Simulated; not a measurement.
# Magnetic state of CeIn5Rh from several starts

Aim: find out whether CeIn5Rh carries moments, and which collinear order costs least.

Program: an electronic-structure code. Level of theory: PBE with U = 6 eV on Ce f; plane-wave spin-polarised DFT, collinear, default PAW files, self-consistent single point. Results are calculated unless marked as measured.

In doubt: a part-filled 4f shell, where there is one, can sit in one of many states, so energies may not be the lowest and differences between runs may mislead.

## (1) Starting point

Symmetry: P4/mmm, No. 123, tetragonal system. The conventional cell has a = 4.696 Å, b = 4.696 Å, c = 7.536 Å, α = 90.00°, β = 90.00°, γ = 90.00°. Ce has 12 In at 3.28 to 3.32 Å nearest. Nearest to In lie 8 In at 3.28 Å and 4 Ce at 3.32 Å. Nearest to In lie 2 Rh at 2.77 Å and 7 In at 2.94 to 3.32 Å and 2 Ce at 3.28 Å. Nearest to Rh lie 8 In at 2.77 Å. Farther neighbours are not listed.

## (2) Run 1 (ferro +)

The first start has every moment pointing the same way.

input.yaml reads:

```yaml
crystal:
  lattice:
    - [4.69550091, 0.0, 0.0]
    - [0.0, 4.69550091, 0.0]
    - [0.0, 0.0, 7.5362368]
  atoms:
    - { symbol: Ce, position: [0.0, 0.0, 0.0], spin: 1.0 }
    - { symbol: In, position: [0.5, 0.5, 0.0] }
    - { symbol: In, position: [0.5, 0.0, 0.69518255] }
    - { symbol: In, position: [0.0, 0.5, 0.30481745] }
    - { symbol: In, position: [0.5, 0.0, 0.30481745] }
    - { symbol: In, position: [0.0, 0.5, 0.69518255] }
    - { symbol: Rh, position: [0.0, 0.0, 0.5] }
magnetization:
  spin_polarized: true
kpoints:
  mp_grid: { grid: [8, 8, 6] }
hamiltonian:
  xc: pbe
  hubbard: { sites: [{ species: Ce, l: f, u_eff: 6.0 }] }
scf:
  occupations: { method: fermi_dirac, width: 0.15 }
checkpoint:
  write: ground.run
  compress: false
  write_wavefunctions: false
  write_every: 100000
output:
  write_density: true
  write_potential: true
  elf: true
  volumetric_format: npy
```

On the command line:

```sh
$ dft run input.yaml --threads 4 --pin off --max-ram 8192MiB --backend cpu --events-out ev --progress --plain --runs-dir out
```

Numbers of over 12 decimals in the logs are rounded to 6 here.

What it wrote:

```text
Ce: projections on atomic orbitals take those of the free atom [Kr 4d10] 4f1 5s2 5p6 5d1 6s2, of charge +0.00 (hamiltonian.pseudopotentials.projection_atoms); the dataset's partial waves leave at most 1.4e-5 of an orbital's norm unspanned inside its sphere
In: projections on atomic orbitals take those of the free atom [Kr] 4d10 5s2 5p1, of charge +0.00 (hamiltonian.pseudopotentials.projection_atoms); the dataset's partial waves leave at most 3.8e-6 of an orbital's norm unspanned inside its sphere
Rh: projections on atomic orbitals take those of the free atom [Ar 3d10] 4s2 4p6 4d8 5s1, of charge +0.00 (hamiltonian.pseudopotentials.projection_atoms); the dataset's partial waves leave at most 8.9e-6 of an orbital's norm unspanned inside its sphere
band count auto-derived: 58 (N_el = 94.0; filled up to band 47; 57 by the electrons, moments and atoms)
Engine: dft, aarch64-unknown-linux-gnu
Pseudopotentials: kind: paw
Pseudopotential: Ce, paw, valence charge 12, recommended cutoff 420 eV (normal), Ce.paw
Pseudopotential: In, paw, valence charge 13, recommended cutoff 420 eV (normal), In.paw
Pseudopotential: Rh, paw, valence charge 17, recommended cutoff 420 eV (normal), Rh.paw
Functional definition: PBE
  parameter kappa = 0.804
  parameter beta = 0.066725
  exchange = pbe_x(kappa = kappa, mu = beta*pi^2/3)
  correlation = pbe_c(beta = beta)
Crystal: 7 atoms, lattice volume = 166.157 Å³
Basis set: ecut = 420 eV, 3249 PW (Γ)
Bands: 65, of which v1, the nominal top of the filled ones, is band 47 counted from 1 (46 counted from 0)
Symmetry: 16 space group operations
Space group: P4/mmm (ITA 123), of the structure as read, at distance tolerance 5.5e-5 Å
Magnetic group: BNS 123.339 (UNI 999), of the structure as read, at distance tolerance 5.5e-5 Å
k-points: 60 of 384
Non-local potential: Ce, projectors of the file, l = 0: 3, l = 1: 2, l = 2: 2, l = 3: 3
Non-local potential: In, projectors of the file, l = 0: 2, l = 1: 2, l = 2: 2, l = 3: 2
Non-local potential: Rh, projectors of the file, l = 0: 3, l = 1: 2, l = 2: 2, l = 3: 1
PAW form: soft (Blöchl's): semilocal exchange-correlation on the pseudo side does not see the compensation charge
PAW one-centre angular grid: Ce, 590 points (default); XC on 64 Gauss nodes
PAW one-centre angular grid: In, 590 points (default); XC on 64 Gauss nodes
PAW one-centre angular grid: Rh, 590 points (default); XC on 64 Gauss nodes
Initial density: superposition of atomic densities (chi_scale 0.1, normalization cell, long waves kept (reshape's long-wave potential 0.11 eV rms))
Initial wavefunctions: pseudopotential atomic-orbital guess
Functional: x = pbe(κ = 0.804, μ = 0.219515), c = pbe(β = 0.066725)
SCF iter   1: F=—  HF=-40981.641925 eV  |F-HF|=—  |Δ(HF+E_count)|=         —  Δρ=1.11e-1 (↑1.03e-1 ↓1.11e-1)  dr2=2.27e2  dr2_m=5.34e-1  M=1.053 μB ∫|m|=1.182 μB  β_m=0.30  ethr=3.10e-3  ⟨swp⟩=6.4  Hψ=29720  notcnv=0  defer=42
preconditioner: auto → Kerker (q_TF=auto, 2.481 Å⁻¹)  [metal: Δε(μ)=0.003 eV  Ē_g=13.574 eV  σ=0.150 eV  W_gap=0.01  n_scr=36 (ndim 8)  ℏωp=26.4 eV  f_vac=0.001  D(μ)=5.77/eV (n_scr^D=38)]
spin=Collinear: Kerker preconditioning applied to the charge; magnetization (m = ρ↑ − ρ↓) channel mixes plain (no charge-response kernel on spin).
SCF iter   2: F=—  HF=-40972.357839 eV  |F-HF|=—  |Δ(HF+E_count)|=    9.28e0  Δρ=4.50e-2 (↑3.31e-2 ↓4.50e-2)  dr2=1.21e1  dr2_m=2.64e-1  M=1.003 μB ∫|m|=1.064 μB  β_m=0.27  ethr=3.10e-3  ⟨swp⟩=3.1  Hψ=18520  notcnv=0
SCF iter   3: F=—  HF=-40971.139374 eV  |F-HF|=—  |Δ(HF+E_count)|=    1.22e0  Δρ=2.98e-2 (↑1.77e-2 ↓2.98e-2)  dr2=4.52e0  dr2_m=1.68e-1  M=1.001 μB ∫|m|=1.071 μB  β_m=0.64  ethr=3.10e-3  ⟨swp⟩=2.5  Hψ=12460  notcnv=0
SCF iter   4: F=—  HF=-40970.604429 eV  |F-HF|=—  |Δ(HF+E_count)|=   5.35e-1  Δρ=1.38e-2 (↑1.38e-2 ↓1.38e-2)  dr2=4.22e0  dr2_m=3.46e-3  M=0.994 μB ∫|m|=1.087 μB  β_m=0.82  ethr=3.10e-3  ⟨swp⟩=3.4  Hψ=17806  notcnv=0  defer=1
SCF iter   5: F=—  HF=-40970.261959 eV  |F-HF|=—  |Δ(HF+E_count)|=   3.42e-1  Δρ=4.35e-3 (↑4.21e-3 ↓4.35e-3)  dr2=7.16e-1  dr2_m=2.90e-4  M=0.993 μB ∫|m|=1.080 μB  β_m=0.91  ethr=3.10e-3  ⟨swp⟩=2.1  Hψ=10152  notcnv=0  defer=1
SCF iter   6: F=—  HF=-40970.214883 eV  |F-HF|=—  |Δ(HF+E_count)|=   4.71e-2  Δρ=4.53e-3 (↑4.53e-3 ↓4.49e-3)  dr2=4.11e-1  dr2_m=8.44e-5  M=0.995 μB ∫|m|=1.072 μB  β_m=0.90  ethr=7.62e-4  ⟨swp⟩=2.0  Hψ=8875  notcnv=0
SCF iter   7: F=—  HF=-40970.187174 eV  |F-HF|=—  |Δ(HF+E_count)|=   2.77e-2  Δρ=1.46e-3 (↑1.46e-3 ↓1.41e-3)  dr2=6.12e-2  dr2_m=7.95e-6  M=1.001 μB ∫|m|=1.071 μB  β_m=0.90  ethr=4.37e-4  ⟨swp⟩=1.5  Hψ=8582  notcnv=0
SCF iter   8: F=—  HF=-40970.188042 eV  |F-HF|=—  |Δ(HF+E_count)|=   8.68e-4  Δρ=6.92e-4 (↑6.92e-4 ↓6.41e-4)  dr2=1.17e-2  dr2_m=2.95e-6  M=1.011 μB ∫|m|=1.071 μB  β_m=0.95  ethr=6.51e-5  ⟨swp⟩=1.2  Hψ=8444  notcnv=0
SCF iter   9: F=—  HF=-40970.188267 eV  |F-HF|=—  |Δ(HF+E_count)|=   2.25e-4  Δρ=1.85e-4 (↑1.85e-4 ↓1.65e-4)  dr2=7.19e-4  dr2_m=4.41e-7  M=1.017 μB ∫|m|=1.073 μB  β_m=0.98  ethr=1.24e-5  ⟨swp⟩=2.0  Hψ=10046  notcnv=0
SCF iter  10: F=—  HF=-40970.188623 eV  |F-HF|=—  |Δ(HF+E_count)|=   3.56e-4  Δρ=5.28e-5 (↑5.28e-5 ↓4.35e-5)  dr2=5.03e-5  dr2_m=3.28e-7  M=1.021 μB ∫|m|=1.075 μB  β_m=0.99  ethr=7.64e-7  ⟨swp⟩=2.0  Hψ=11410  notcnv=0
Initial density: handed on by an earlier stage of this run
SCF iter   1: F=—  HF=-40970.206031 eV  |F-HF|=—  |Δ(HF+E_count)|=         —  Δρ=1.02e-2 (↑1.02e-2 ↓4.36e-4)  dr2=3.46e-2  dr2_m=4.30e-2  M=1.009 μB ∫|m|=1.098 μB  ethr=1.06e-6  ⟨swp⟩=8.5  Hψ=43391  notcnv=0  defer=81
iteration 1: the SCF starts in the orbital order of the open f shells that the search before it chose, by its bands or by converging an SCF in each of two, with that order's moments; the next order that was found lies 2 meV higher
preconditioner: auto → Kerker (q_TF=auto, 2.481 Å⁻¹)  [metal: Δε(μ)=0.020 eV  Ē_g=13.736 eV  σ=0.150 eV  W_gap=0.03  n_scr=36 (ndim 8)  ℏωp=26.4 eV  f_vac=0.011  D(μ)=2.31/eV (n_scr^D=14)]
spin=Collinear: Kerker preconditioning applied to the charge; magnetization (m = ρ↑ − ρ↓) channel mixes plain (no charge-response kernel on spin).
SCF iter   2: F=—  HF=-40970.211851 eV  |F-HF|=—  |Δ(HF+E_count)|=         —  Δρ=7.46e-4 (↑5.01e-4 ↓7.46e-4)  dr2=2.94e-3  dr2_m=1.68e-4  M=1.012 μB ∫|m|=1.110 μB  β_m=0.30  ethr=1.06e-6  ⟨swp⟩=3.7  Hψ=22679  notcnv=0
Mixer restart at iter 2: flushing history
SCF iter   3: F=—  HF=-40970.211636 eV  |F-HF|=—  |Δ(HF+E_count)|=   2.14e-4  Δρ=4.57e-4 (↑2.17e-4 ↓4.57e-4)  dr2=3.95e-4  dr2_m=9.35e-5  M=1.012 μB ∫|m|=1.111 μB  β_m=0.37  ethr=1.06e-6  ⟨swp⟩=2.0  Hψ=8876  notcnv=0
SCF iter   4: F=—  HF=-40970.211669 eV  |F-HF|=—  |Δ(HF+E_count)|=   3.26e-5  Δρ=2.79e-4 (↑1.15e-4 ↓2.79e-4)  dr2=1.34e-4  dr2_m=3.55e-5  M=1.012 μB ∫|m|=1.112 μB  β_m=0.56  ethr=4.21e-7  ⟨swp⟩=2.0  Hψ=11341  notcnv=0
SCF iter   5: F=—  HF=-40970.211702 eV  |F-HF|=—  |Δ(HF+E_count)|=   3.32e-5  Δρ=4.12e-5 (↑2.62e-5 ↓4.12e-5)  dr2=5.55e-6  dr2_m=8.12e-7  M=1.012 μB ∫|m|=1.113 μB  β_m=0.77  ethr=1.43e-7  ⟨swp⟩=2.0  Hψ=13110  notcnv=0
SCF iter   6: F=—  HF=-40970.211704 eV  |F-HF|=—  |Δ(HF+E_count)|=   1.35e-6  Δρ=9.19e-6 (↑7.95e-6 ↓9.19e-6)  dr2=8.68e-7  dr2_m=6.89e-9  M=1.012 μB ∫|m|=1.114 μB  β_m=0.89  ethr=5.91e-9  ⟨swp⟩=2.0  Hψ=13446  notcnv=0
SCF iter   7: F=-40970.211704 eV  HF=-40970.211704 eV  |F-HF|=1.31e-8  |Δ(HF+E_count)|=   4.38e-8  Δρ=1.98e-6 (↑1.91e-6 ↓1.98e-6)  dr2=5.62e-8  dr2_m=4.96e-10  M=1.012 μB ∫|m|=1.114 μB  ethr=1.06e-10  ⟨swp⟩=3.4  Hψ=25438  notcnv=0
SCF 1 converged in 7 iterations: F = -40970.211704 eV  dr2 = 5.62e-8
  greatest PAW one-centre occupation: 1.000 electrons in one spin orbital (limit 2), on the Rh atom at site 6 (counted from 0), in its partial waves of l = 0
SCF converged after 17 iterations (10 of them in the search for the orbital order of the open f shells)
Magnetization: 1.0120 μB (47.5060 up, 46.4940 down)
Absolute magnetization: 1.0962 μB (∫|ρ↑−ρ↓|, with the PAW one-centre terms)
Spin contamination: 0.1707 ħ² per cell (⟨S²⟩ above its minimum at these occupations)
Per-site moments (μB) at R_I (Å): [(0.999214, 1.354920), (-0.00316363, 1.354920), (-0.00265754, 1.142826), (-0.00265754, 1.142826), (-0.00265754, 1.142826), (-0.00265754, 1.142826), (-0.00812302, 1.142826)]
Free energy (F): -40970.211704 eV
Harris-Foulkes:  -40970.211704 eV  (|F-HF|=1.31e-8)
Internal energy: -40970.026786 eV  (E = F + TS)
E sigma→0 (E₀):  -40970.119245 eV
Entropy (-TS):   -0.184917 eV (-26.417 meV/atom)
Fermi energy:    12.611545 eV
--- Per-component energies (eV) ---
  E_band       = -240.731218
  E_kinetic    = 2161.800211
  E_local      = -8342.332604  (includes V_loc(G=0)·N_el)
  E_nonlocal   = 2148.720936
  E_hartree    = 3284.447950
  E_xc         = -1525.315280
  E_vxc        = -1027.643792  (∫ρ·V_xc dr)
  E_hubbard    = 0.199924  (on-site DFT+U / exact-exchange correction)
  E_vhub       = -2.715483  (the Hubbard potential's part of the band-sum identity)
  E_paw        = -29837.291609  (= ΣΔE_a)
  E_vpaw       = -1747.447975  (= ΣTr[D̂ρ^β])
  E_aug_tail   = 0.000995  (compensation charges beyond the density's cutoff)
  E_ewald      = -8860.257310
  E_smearing   = -0.184917  (= −TS)
  E_closure    = -0.000000  (closes the sum)
  Σ components = -40970.211704   (vs F -40970.211704, Δ=0.00e0)
--- Band table (eV; the first three rows and the last of 120) ---
  k-point 0 ↑: bands = [... 43 lower, 11.0962, 11.0962, 12.1179, 13.1062, 13.1062, 13.9423, 14.0609, 14.3051, ... 14 higher]
  k-point 1 ↑: bands = [... 43 lower, 11.0396, 11.0396, 12.3648, 12.8636, 13.0225, 13.0225, 14.4239, 14.5383, ... 14 higher]
  k-point 2 ↑: bands = [... 43 lower, 10.9143, 10.9143, 11.8669, 12.7411, 12.9226, 12.9226, 14.5370, 14.8459, ... 14 higher]
  k-point 59 ↓: bands = [... 43 lower, 10.9728, 10.9728, 11.4082, 11.7308, 11.7308, 13.3494, 14.9532, 14.9532, ... 14 higher]
Occupation matrices written to <dir>
```

Wall time 63 s (4 threads of Arm Neoverse V2, shared host); peak memory 1.4 GiB.

In the SCF lines HF is the Harris–Foulkes energy and dr2 the Hartree energy of the density residual, in eV; the loop may stop once dr2 is under the threshold and the program's other checks hold. Hψ counts applications of the Hamiltonian.

Site moment by atom:

```csv
atom,site moment (μB)
Ce1,0.999
In2,-0.003
In3,-0.003
In4,-0.003
In5,-0.003
In6,-0.003
Rh7,-0.008
```

The run ends ferromagnetic, with moments up to 0.999 μB.

Spin density in the ac plane at fractional y = 0.000, with atoms of Ce and In and Rh within 0.2 Å of it.

Values in e/Å³, 22 rows by 14 columns, each cell a mean:
```
1.1 0.6 0.2 0.0 0.0 0.0 0.0 0.0 0.0 0.0 0.0 0.1 0.3 0.8
0.2 0.2 0.1 0.0 0.0 0.0 0.0 0.0 0.0 0.0 0.0 0.1 0.2 0.2
0.0 0.0 0.0 0.0 0.0 0.0 0.0 0.0 0.0 0.0 0.0 0.0 0.0 0.0
0.0 0.0 0.0 0.0 0.0 0.0 0.0 0.0 0.0 0.0 0.0 0.0 0.0 0.0
0.0 0.0 0.0 0.0 0.0 0.0 0.0 0.0 0.0 0.0 0.0 0.0 0.0 0.0
0.0 0.0 0.0 0.0 0.0 0.0 0.0 0.0 0.0 0.0 0.0 0.0 0.0 0.0
0.0 0.0 0.0 0.0 0.0 0.0 0.0 0.0 0.0 0.0 0.0 0.0 0.0 0.0
0.0 0.0 0.0 0.0 0.0 0.0 0.0 0.0 0.0 0.0 0.0 0.0 0.0 0.0
0.0 0.0 0.0 0.0 0.0 0.0 0.0 0.0 0.0 0.0 0.0 0.0 0.0 0.0
0.0 0.0 0.0 0.0 0.0 0.0 0.0 0.0 0.0 0.0 0.0 0.0 0.0 0.0
0.0 0.0 0.0 0.0 0.0 0.0 0.0 0.0 0.0 0.0 0.0 0.0 0.0 0.0
0.0 0.0 0.0 0.0 0.0 0.0 0.0 0.0 0.0 0.0 0.0 0.0 0.0 0.0
0.0 0.0 0.0 0.0 0.0 0.0 0.0 0.0 0.0 0.0 0.0 0.0 0.0 0.0
0.0 0.0 0.0 0.0 0.0 0.0 0.0 0.0 0.0 0.0 0.0 0.0 0.0 0.0
0.0 0.0 0.0 0.0 0.0 0.0 0.0 0.0 0.0 0.0 0.0 0.0 0.0 0.0
0.0 0.0 0.0 0.0 0.0 0.0 0.0 0.0 0.0 0.0 0.0 0.0 0.0 0.0
0.0 0.0 0.0 0.0 0.0 0.0 0.0 0.0 0.0 0.0 0.0 0.0 0.0 0.0
0.0 0.0 0.0 0.0 0.0 0.0 0.0 0.0 0.0 0.0 0.0 0.0 0.0 0.0
0.0 0.0 0.0 0.0 0.0 0.0 0.0 0.0 0.0 0.0 0.0 0.0 0.0 0.0
0.0 0.1 0.1 0.0 0.0 0.0 0.0 0.0 0.0 0.0 0.0 0.1 0.1 0.1
0.7 0.4 0.2 0.0 0.0 0.0 0.0 0.0 0.0 0.0 0.0 0.1 0.3 0.5
1.5 0.8 0.2 0.0 0.0 0.0 0.0 0.0 0.0 0.0 0.0 0.0 0.3 1.1
```
Columns run along a (4.7 Å), rows up along c (7.5 Å). Atoms in or near the plane, at fractional coordinates: Ce at (0.00, 0.00), In at (0.50, 0.70), In at (0.50, 0.30), Rh at (0.00, 0.50).

Valence density in the ac plane at fractional y = 0.000, with atoms of Ce and In and Rh within 0.2 Å of it. It is the smooth field of the valence electrons, not physical close to the nuclei.

Ten steps, logarithmic in the rise over the least value, from '0' (-3 e/Å³) to '9' (14 e/Å³), each cell a mean:
```
57766666666676
77666666666677
66666666666666
66666666666666
66666677766666
66666789876666
66666799876666
66666788876666
77666677766667
98766666666678
99766666666689
98766666666689
87666666666678
66666778766666
66666799876666
66666799876666
66666778766666
66666666666666
66666666666666
77666666666667
67766666666677
06766666666675
```
Columns run along a (4.7 Å), rows up along c (7.5 Å). Atoms in or near the plane, at fractional coordinates: Ce at (0.00, 0.00), In at (0.50, 0.70), In at (0.50, 0.30), Rh at (0.00, 0.50).

ELF in the ac plane at fractional y = 0.000, with atoms of Ce and In and Rh within 0.2 Å of it. It is the smooth field of the valence electrons, not physical close to the nuclei.

Values, 22 rows by 14 columns, each cell a mean:
```
0.31 0.72 0.86 0.55 0.14 0.13 0.24 0.29 0.20 0.11 0.26 0.74 0.85 0.55
0.83 0.86 0.79 0.41 0.15 0.22 0.34 0.37 0.30 0.18 0.20 0.61 0.84 0.85
0.77 0.66 0.45 0.21 0.21 0.31 0.34 0.34 0.34 0.28 0.18 0.29 0.55 0.72
0.27 0.20 0.15 0.20 0.29 0.28 0.27 0.26 0.27 0.29 0.26 0.16 0.16 0.23
0.12 0.14 0.21 0.29 0.28 0.27 0.21 0.17 0.24 0.28 0.29 0.26 0.17 0.13
0.23 0.26 0.32 0.30 0.26 0.19 0.05 0.02 0.09 0.24 0.27 0.33 0.29 0.24
0.25 0.28 0.33 0.29 0.25 0.14 0.01 0.00 0.04 0.21 0.25 0.33 0.30 0.26
0.26 0.24 0.26 0.29 0.24 0.19 0.06 0.03 0.11 0.23 0.25 0.30 0.24 0.25
0.53 0.41 0.27 0.28 0.26 0.24 0.22 0.21 0.23 0.24 0.28 0.26 0.32 0.48
0.73 0.64 0.41 0.26 0.30 0.27 0.25 0.24 0.25 0.29 0.29 0.29 0.51 0.70
0.77 0.73 0.51 0.26 0.31 0.35 0.32 0.30 0.34 0.35 0.27 0.34 0.62 0.76
0.76 0.69 0.47 0.26 0.31 0.31 0.26 0.25 0.28 0.32 0.28 0.31 0.57 0.74
0.64 0.52 0.32 0.27 0.28 0.24 0.24 0.24 0.24 0.25 0.29 0.26 0.39 0.59
0.35 0.28 0.25 0.29 0.25 0.22 0.13 0.10 0.17 0.24 0.26 0.28 0.25 0.32
0.24 0.25 0.30 0.29 0.25 0.15 0.02 0.00 0.06 0.21 0.25 0.32 0.28 0.24
0.26 0.28 0.33 0.30 0.26 0.16 0.02 0.00 0.06 0.22 0.26 0.33 0.32 0.27
0.16 0.19 0.26 0.31 0.27 0.24 0.13 0.09 0.18 0.27 0.28 0.30 0.23 0.17
0.14 0.12 0.15 0.25 0.29 0.28 0.26 0.26 0.27 0.28 0.29 0.20 0.13 0.13
0.58 0.45 0.27 0.17 0.26 0.31 0.30 0.29 0.31 0.30 0.21 0.19 0.34 0.52
0.87 0.83 0.69 0.32 0.17 0.27 0.36 0.38 0.33 0.22 0.18 0.49 0.77 0.85
0.60 0.81 0.86 0.51 0.15 0.17 0.28 0.32 0.24 0.13 0.24 0.72 0.87 0.73
0.05 0.57 0.84 0.55 0.14 0.11 0.21 0.25 0.17 0.10 0.26 0.74 0.81 0.30
```
Columns run along a (4.7 Å), rows up along c (7.5 Å). Atoms in or near the plane, at fractional coordinates: Ce at (0.00, 0.00), In at (0.50, 0.70), In at (0.50, 0.30), Rh at (0.00, 0.50).

[end of part 1 of 2]

[Logs and program files are shortened in this print: banners, set-up blocks, solver, clock and traceback lines can be left out without a mark of their own.]

[Logs are printed without paths, hosts, clocks, repeated set-up lines and the standing remarks that a program may print on its own settings, such as how far it seeks lower states.]

[Hosts, paths, dates, database ids (printed as entryN), source tags and the programs' standing remarks are cut or masked in the printed files.]

[Where a cell is said to come from a database of computed structures, the database is the Materials Project.]
